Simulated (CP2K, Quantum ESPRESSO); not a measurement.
**CP2K runs on PH3O4 (P2_1/c) (192 atoms)**

How do the settings of CP2K change the result for PH3O4 (P2_1/c) (192 atoms)? A plane-wave run serves as the yardstick.

Program: CP2K 2026.2. Level of theory: the method is named at each step. Results are calculated unless marked as measured.

## (1) Set-up

The cell holds 192 atoms: 72 H, 24 P and 96 O. Its edges and angles: a = 11.514 Å, b = 14.493 Å, c = 11.574 Å, α = 90.0°, β = 95.3°, γ = 90.0°. It derives from PH3O4 (P2_1/c), repeated 2×3×1. PH3O4, space group P2_1/c, structure from the Crystallography Open Database, 2 x 3 x 1 conventional cells; every coordinate displaced by a Gaussian of 0.01 Å; bonds to H set to neutron lengths (C-H 1.089, N-H 1.015, O-H 0.983, B-H 1.19 Å) where the listed ones are shorter. Then every atom was moved at random, 0.05 Å r.m.s. a Cartesian component (hydrogen 0.6 of that).

The yardstick, on the same geometry:

```
method                                           : Kohn-Sham DFT, PBE, SSSP efficiency 1.3.0 pseudopotentials, plane waves (Quantum ESPRESSO 7.5); sssp-pbe-1.3.0-efficiency, cutoffs 60/480 Ry, Γ point
r.m.s. force component                           : 2.688 eV/Å
longest force                                    : 17.18 eV/Å
pressure                                         : 9.615 GPa
gap (highest filled to lowest empty level) : 5.119 eV
time                                             : 12 min on 4 MPI ranks of Arm Neoverse N1, shared host
CPU time                                         : 46 min
```

## (2) PBE, DZVP-MOLOPT-SR, 600/50 Ry, diagonalisation

Method: Kohn-Sham DFT, PBE, GTH-PBE pseudopotentials, Gaussian and plane waves, DZVP-MOLOPT-SR-GTH, diagonalisation.

File input.inp:

```
&GLOBAL
  PROJECT cell
  RUN_TYPE ENERGY_FORCE
  PRINT_LEVEL LOW
&END GLOBAL
&FORCE_EVAL
  METHOD QS
  STRESS_TENSOR ANALYTICAL
  &DFT
    BASIS_SET_FILE_NAME BASIS_MOLOPT
    POTENTIAL_FILE_NAME GTH_POTENTIALS
    &MGRID
      CUTOFF 600
      REL_CUTOFF 50
      NGRIDS 5
    &END MGRID
    &QS
      EPS_DEFAULT 1.0E-12
    &END QS
    &SCF
      SCF_GUESS ATOMIC
      EPS_SCF 5.0E-06
      MAX_SCF 200
      ADDED_MOS 24
      &DIAGONALIZATION
        ALGORITHM STANDARD
      &END DIAGONALIZATION
      &SMEAR ON
        METHOD FERMI_DIRAC
        ELECTRONIC_TEMPERATURE [K] 580
      &END SMEAR
      &MIXING
        METHOD BROYDEN_MIXING
        ALPHA 0.3
        NBROYDEN 12
      &END MIXING
      &PRINT
        &RESTART OFF
        &END RESTART
      &END PRINT
    &END SCF
    &XC
      &XC_FUNCTIONAL PBE
      &END XC_FUNCTIONAL
    &END XC
    &PRINT
      &MULLIKEN ON
      &END MULLIKEN
      &HIRSHFELD ON
        SHAPE_FUNCTION DENSITY
      &END HIRSHFELD
      &MO ON
        EIGENVALUES T
        OCCUPATION_NUMBERS T
        MO_INDEX_RANGE 373 396
        &EACH
          QS_SCF 0
        &END EACH
        ADD_LAST NUMERIC
      &END MO
    &END PRINT
  &END DFT
  &SUBSYS
    &CELL
      A 11.51440 0.00000 0.00000
      B 0.00000 14.49300 0.00000
      C -1.06387 0.00000 11.52500
    &END CELL
    &TOPOLOGY
      COORD_FILE_NAME structure.xyz
      COORD_FILE_FORMAT XYZ
    &END TOPOLOGY
    &KIND H
      BASIS_SET DZVP-MOLOPT-SR-GTH-q1
      POTENTIAL GTH-PBE-q1
    &END KIND
    &KIND P
      BASIS_SET DZVP-MOLOPT-SR-GTH-q5
      POTENTIAL GTH-PBE-q5
    &END KIND
    &KIND O
      BASIS_SET DZVP-MOLOPT-SR-GTH-q6
      POTENTIAL GTH-PBE-q6
    &END KIND
  &END SUBSYS
  &PRINT
    &FORCES ON
    &END FORCES
    &STRESS_TENSOR ON
    &END STRESS_TENSOR
  &END PRINT
&END FORCE_EVAL
```

File structure.xyz:

```xyz
192

H 2.48649 2.99599 1.99751
H 2.70643 0.59755 3.73491
H 2.12346 1.90119 9.46283
H 2.03576 4.29964 7.84956
H 4.82072 2.28772 1.97101
H 0.44167 4.65964 3.81339
H -0.10137 2.56845 9.55907
H 4.31625 0.16305 7.72163
H 1.50256 4.45660 0.46722
H 3.72706 2.07004 5.30046
H 3.17619 0.32450 10.99485
H 0.98294 2.77106 6.23733
P 1.19377 1.41234 1.66075
P 4.10247 3.91354 4.22599
P 3.69481 3.36933 9.91830
P 0.54557 0.98668 7.36424
O 1.30390 0.83784 2.86511
O 3.91469 3.18382 2.77510
O 3.30675 3.92847 8.70483
O 0.85751 1.61104 8.64260
O 1.72707 2.88440 1.40052
O 3.45339 0.43160 4.27359
O 2.90889 1.96467 10.04242
O 1.25511 4.44500 7.22802
O 5.28922 1.69974 1.34624
O -0.08529 4.05471 4.39160
O -0.67647 3.16571 10.15975
O 4.72820 0.72306 7.21684
O 1.49659 0.58711 0.36477
O 3.62121 3.02614 5.37192
O 3.05894 4.11239 11.31087
O 0.99316 1.75554 6.06169
H 2.53018 7.79477 2.04938
H 2.72206 5.38227 3.71405
H 2.14952 6.69432 9.52472
H 2.04443 9.14407 7.77062
H 4.82152 7.08563 1.93493
H 0.43413 9.51277 3.84025
H -0.13383 7.42172 9.55019
H 4.30992 5.01313 7.76151
H 1.50119 9.30016 0.49339
H 3.74093 6.88823 5.27868
H 3.23638 5.15762 10.98528
H 1.00731 7.56940 6.28389
P 1.05050 6.30460 1.66974
P 4.21739 8.69334 4.10866
P 3.74893 8.21840 9.89329
P 0.50252 5.77343 7.43893
O 1.39021 5.57372 2.90799
O 3.94630 8.07753 2.93288
O 3.31194 8.84551 8.66242
O 0.89068 6.51460 8.69988
O 1.80048 7.63303 1.44973
O 3.55115 5.26922 4.25111
O 2.88603 6.87562 9.99575
O 1.21646 9.16479 7.27251
[... 132 atom lines left out ...]
O 7.24436 10.44148 0.37468
O 9.45215 12.80254 5.39508
O 8.93805 13.79719 11.12024
O 6.69796 11.49556 6.14167
```

Started as:

```sh
$ OMP_NUM_THREADS=1 mpirun -np 4 cp2k.psmp -i input.inp > output.txt
```

Numbers of over 12 decimals in the logs are rounded to 6 here.

The log of the run:

```text
CP2K| version string:                                       CP2K version 2026.2
 CP2K| Input file name                                                 input.inp
 GLOBAL| Basis set file name                                        BASIS_MOLOPT
 GLOBAL| Potential file name                                      GTH_POTENTIALS
 GLOBAL| Run type                                                   ENERGY_FORCE
 GLOBAL| Total number of message passing processes                             4
 GLOBAL| Number of threads for this process                                    1
 TOTAL NUMBERS AND MAXIMUM NUMBERS
  Total number of            - Atomic kinds:                                   3
                             - Atoms:                                        192
                             - Shell sets:                                   192
                             - Shells:                                       816
                             - Primitive Cartesian functions:                936
                             - Cartesian basis functions:                   2040
                             - Spherical basis functions:                   1920
  Maximum angular momentum of- Orbital basis functions:                        2
                             - Local part of the GTH pseudopotential:          2
                             - Non-local part of the GTH pseudopotential:      2
 SCF PARAMETERS         Density guess:                                    ATOMIC
                        max_scf:                                             200
                        eps_scf:                                        5.00E-06
                        added MOs                                        24    0
                        Mixing method:                            BROYDEN_MIXING
                                                charge density mixing in g-space
                        Smear method:                                FERMI_DIRAC
                        Electronic temperature [K]:                        580.0
                        Electronic temperature [a.u.]:                  1.84E-03
                        Accuracy threshold:                             1.00E-10
 Extrapolation method: initial_guess
 Number of electrons:                                                        768
 Number of occupied orbitals:                                                384
 Number of molecular orbitals:                                               408
 Number of orbital functions:                                               1920
 Number of independent orbital functions:                                   1920
 SCF WAVEFUNCTION OPTIMIZATION
  Step     Update method      Convergence         Total energy    Change
     1 NoMix/Diag. 0.30E+00     1.16606331     -1740.1705584225 -1.74E+03
     2 Broy./Diag. 0.30E+00     0.24120239     -1614.2426034571  1.26E+02
     3 Broy./Diag. 0.30E+00     0.10059853     -1719.2222949055 -1.05E+02
     4 Broy./Diag. 0.30E+00     0.02657677     -1745.6245722350 -2.64E+01
[...]
16 Broy./Diag. 0.30E+00     0.00000717     -1742.2525483495  7.61E-05
    17 Broy./Diag. 0.30E+00     0.00000404     -1742.2525236213  2.47E-05
  *** SCF run converged in    17 steps ***
  Electronic density on regular grids:       -767.9999999991        0.0000000009
  Core density on regular grids:              767.9999999996       -0.0000000004
  Total charge density on r-space grids:        0.0000000005
  Total charge density g-space grids:           0.0000000005
  Overlap energy of the core charge distribution:               2.34064e-05
  Self energy of the core charge distribution:              -4481.690644
  Core Hamiltonian energy:                                   1284.164851
  Hartree energy:                                            1865.882964
  Exchange-correlation energy:                               -410.609718
  Electronic entropic energy:                                  -0.000000
  Fermi energy:                                                 0.157898
  Total energy:                                             -1742.252524
  Total energy (extrapolated to T->0):                      -1742.252524
 MO| EIGENVALUES AND OCCUPATION NUMBERS
 MO|
 MO|  Index      Eigenvalue [a.u.]        Eigenvalue [eV]             Occupation
 MO|    373              -0.006689              -0.182023               2.000000
 MO|    374              -0.005585              -0.151986               2.000000
 MO|    375              -0.005062              -0.137736               2.000000
[...]
MO|    395               0.283976               7.727375               0.000000
 MO|    396               0.285988               7.782128               0.000000
 MO| Sum:                                                             768.000000
 MO| E(Fermi):            0.157898 a.u.          4.296631 eV
 MO| Band gap:            0.202140 a.u.          5.500509 eV
 !-----------------------------------------------------------------------------!
                     Mulliken Population Analysis
 #  Atom  Element  Kind  Atomic population                           Net charge
       1     H        1          0.870539                              0.129461
       2     H        1          0.889610                              0.110390
       3     H        1          0.875566                              0.124434
[...]
191     O        3          6.232342                             -0.232342
     192     O        3          6.212816                             -0.212816
 # Total charge                            768.000000                 -0.000000
 !-----------------------------------------------------------------------------!
 !-----------------------------------------------------------------------------!
                           Hirshfeld Charges
  #Atom  Element  Kind  Ref Charge     Population                    Net charge
      1       H      1       1.000          0.903                         0.097
      2       H      1       1.000          0.884                         0.116
      3       H      1       1.000          0.904                         0.096
[...]
191       O      3       6.000          6.215                        -0.215
    192       O      3       6.000          6.209                        -0.209
  Total Charge                                                           -0.000
 !-----------------------------------------------------------------------------!
 ENERGY| Total FORCE_EVAL ( QS ) energy [hartree]          -1742.252500
 FORCES| Atomic forces [hartree/bohr]
 FORCES|   Atom     x               y               z               |f|
 FORCES|      1  4.29039630E-02  1.92702364E-02  2.03715192E-02   5.12551543E-02
 FORCES|      2 -4.97046349E-02  1.26415887E-02 -3.17397097E-02   6.03139260E-02
 FORCES|      3 -1.70496438E-02 -4.84569660E-03 -1.47461999E-02   2.30569196E-02
[...]
FORCES|    191 -2.30690948E-02  2.59961066E-02  4.99809815E-02   6.08775755E-02
 FORCES|    192  1.73267564E-02 -3.03096463E-02 -1.48646454E-02   3.79453400E-02
 FORCES| Sum    -3.12370411E-03 -1.82488300E-02 -3.17002493E-03
 FORCES| Total atomic force                                       1.87836733E-02
 STRESS| Analytical stress tensor [bar]
 STRESS|                        x                   y                   z
 STRESS|      x        1.07807619919E+05  -5.18256102803E+03   1.22959763205E+04
 STRESS|      y       -5.18256102803E+03   7.10828168180E+04  -2.54241430662E+02
 STRESS|      z        1.22959763205E+04  -2.54241430662E+02   1.07217425749E+05
 STRESS| 1/3 Trace                                             9.53692874952E+04
```

Banners, paths, timers and routine set-up lines are dropped from the logs unmarked, and long logs keep their key lines alone; longer cuts are marked.

Compared with the plane-wave run:

```
r.m.s. force component                           : 2.655 eV/Å
r.m.s. difference of force components            : 99.48 meV/Å
longest difference of force vectors              : 549.8 meV/Å
force difference over r.m.s. force               : 3.701 %
slope of forces against the reference's          : 0.9872
correlation of force components                  : 0.9994
gap (highest filled to lowest empty level) : 5.5 eV
gap difference                                   : 0.3811 eV
pressure                                         : 9.537 GPa
pressure difference                              : -0.0781 GPa
```

Length of the force difference by element (eV/Å):

```csv
element,atoms,mean,most
H,72,0.082,0.15
O,96,0.17,0.46
P,24,0.26,0.55
```

Levels nearest the highest filled one (eV from it): -0.54, -0.51, -0.49, -0.45, -0.44, -0.40, -0.35, -0.33, -0.28, -0.22, -0.11, 0.00, 5.50, 6.20, 6.37, 6.60, 6.69, 6.86, 6.92, 7.19, 7.22, 7.30, 7.37, 7.43.

A closer look about P78, one of the 24 P atoms: 9 atoms, nearest first, numbered in the order of the input, with positions taken from that point.

```csv
atom,x,y,z,distance (Å),bonds,Hirshfeld charge (e),Fx,Fy,Fz (eV/Å)
P78,0.00,0.00,0.00,0.00,4,0.55,5.27,2.34,1.50
O82,-0.27,-0.63,-1.28,1.45,1,-0.24,-0.85,-1.52,-2.78
O94,-0.42,-0.77,1.26,1.53,2,-0.18,0.02,-1.05,0.57
O22,-0.62,1.41,0.14,1.54,2,-0.19,1.64,0.77,2.12
O186,1.64,0.34,0.20,1.69,2,-0.26,-9.38,-8.50,8.34
H74,-0.33,-1.75,1.07,2.08,1,0.14,-0.19,-0.17,0.42
H2,-1.36,1.58,-0.40,2.12,1,0.12,-2.56,0.65,-1.63
H166,2.09,0.82,-0.32,2.27,1,0.07,5.40,6.60,-7.46
H65,-1.53,-0.87,-2.05,2.70,1,0.11,0.27,0.45,0.04
```

Forces lie 3.7 % from the reference's.

The forces add up to 0.97 eV/Å instead of zero, usually a sign of too coarse a grid.

## (3) PBE, DZVP-MOLOPT-SR, 600/20 Ry, diagonalisation

Method: Kohn-Sham DFT, PBE, GTH-PBE pseudopotentials, Gaussian and plane waves, DZVP-MOLOPT-SR-GTH, diagonalisation.

input.inp, as its differences from that of step 2:

```diff
@@ -13,3 +13,3 @@
       CUTOFF 600
-      REL_CUTOFF 50
+      REL_CUTOFF 20
       NGRIDS 5
@@ -68,6 +68,29 @@
     &END CELL
-    &TOPOLOGY
-      COORD_FILE_NAME structure.xyz
-      COORD_FILE_FORMAT XYZ
-    &END TOPOLOGY
+    &COORD
+      H 2.48649 2.99599 1.99751
+      H 2.70643 0.59755 3.73491
+      H 2.12346 1.90119 9.46283
+      H 2.03576 4.29964 7.84956
+      H 4.82072 2.28772 1.97101
+      H 0.44167 4.65964 3.81339
+      H -0.10137 2.56845 9.55907
+      H 4.31625 0.16305 7.72163
+      H 1.50256 4.45660 0.46722
+      H 3.72706 2.07004 5.30046
+      H 3.17619 0.32450 10.99485
+      H 0.98294 2.77106 6.23733
+      P 1.19377 1.41234 1.66075
+      P 4.10247 3.91354 4.22599
+      P 3.69481 3.36933 9.91830
+      P 0.54557 0.98668 7.36424
+      O 1.30390 0.83784 2.86511
+      O 3.91469 3.18382 2.77510
+      O 3.30675 3.92847 8.70483
+      O 0.85751 1.61104 8.64260
+[... 168 atom lines left out ...]
+      O 7.24436 10.44148 0.37468
+      O 9.45215 12.80254 5.39508
+      O 8.93805 13.79719 11.12024
+      O 6.69796 11.49556 6.14167
+    &END COORD
     &KIND H
```

The log of the run:

```text
CP2K| version string:                                       CP2K version 2026.2
 CP2K| Input file name                                                 input.inp
 GLOBAL| Basis set file name                                        BASIS_MOLOPT
 GLOBAL| Potential file name                                      GTH_POTENTIALS
[... lines left out ...]
 Number of electrons:                                                        768
[... lines left out ...]
  Step     Update method    Convergence         Total energy    Change
[... lines left out ...]
  *** SCF run converged in    17 steps ***
[... lines left out ...]
  Fermi energy:                                                 0.157828
  Total energy:                                             -1742.321761
  Total energy (extrapolated to T->0):                      -1742.321761
[... lines left out ...]
 MO| E(Fermi):            0.157828 a.u.          4.294712 eV
[... lines left out ...]
 ENERGY| Total FORCE_EVAL ( QS ) energy [hartree]          -1742.321738
[... lines left out ...]
 FORCES|      1  4.31066637E-02  1.93103296E-02  2.03856531E-02   5.14455842E-02
 FORCES|      2 -4.99879546E-02  1.27225301E-02 -3.16829083E-02   6.05348252E-02
 FORCES|      3 -1.73403393E-02 -4.81730863E-03 -1.47236428E-02   2.32525157E-02
[...]
FORCES|    191 -2.10956333E-02  2.41238228E-02  4.87105353E-02   5.83069534E-02
 FORCES|    192  1.43037500E-02 -2.96937506E-02 -1.39725635E-02   3.57987238E-02
 FORCES| Sum    -7.11262231E-04 -2.24405614E-02  4.34562686E-03
 FORCES| Total atomic force                                       2.28685191E-02
 STRESS| Analytical stress tensor [bar]
 STRESS|                        x                   y                   z
 STRESS|      x        1.12737939412E+05  -5.20291005877E+03   1.12985302689E+04
 STRESS|      y       -5.20291005877E+03   7.99852588354E+04  -2.38913932570E+02
 STRESS|      z        1.12985302689E+04  -2.38913932570E+02   1.15974007236E+05
 STRESS| 1/3 Trace                                             1.02899068494E+05
```

Hardware: 4 MPI ranks.

Against the reference:

```yaml
r_m_s_force_component: 2.647 eV/Å
r_m_s_difference_of_force_components: 119.6 meV/Å
longest_difference_of_force_vectors: 696.6 meV/Å
force_difference_over_r_m_s_force: 4.45 %
slope_of_forces_against_the_reference_s: 0.984
correlation_of_force_components: 0.9991
spacing_of_highest_filled_and_lowest_empty_level: 5.509 eV
gap_difference: 0.3894 eV
pressure: 10.29 GPa
pressure_difference: 0.6749 GPa
energy_less_the_same_level_run_s: -9.813 meV/atom
r_m_s_force_difference_from_the_same_level_run: 59.84 meV/Å
```

This is a coarse setting, run to see what it loses.

Against the first run (3.7 %), the force difference from the reference is 4.5 %: the grid matters here.

The forces add up to 1.2 eV/Å instead of zero, usually a sign of too coarse a grid.

(Continued in part 2 of 3.)

[Also dropped from logs without a mark: logging warnings of Python, and SIESTA's first energy breakdown and zero terms.]

[Logs are printed without paths, hosts, clocks, repeated set-up lines and the standing remarks that a program may print on its own settings, such as how far it seeks lower states.]

[Hosts, paths, dates, database ids (printed as entryN), source tags and the programs' standing remarks are cut or masked in the printed files.]
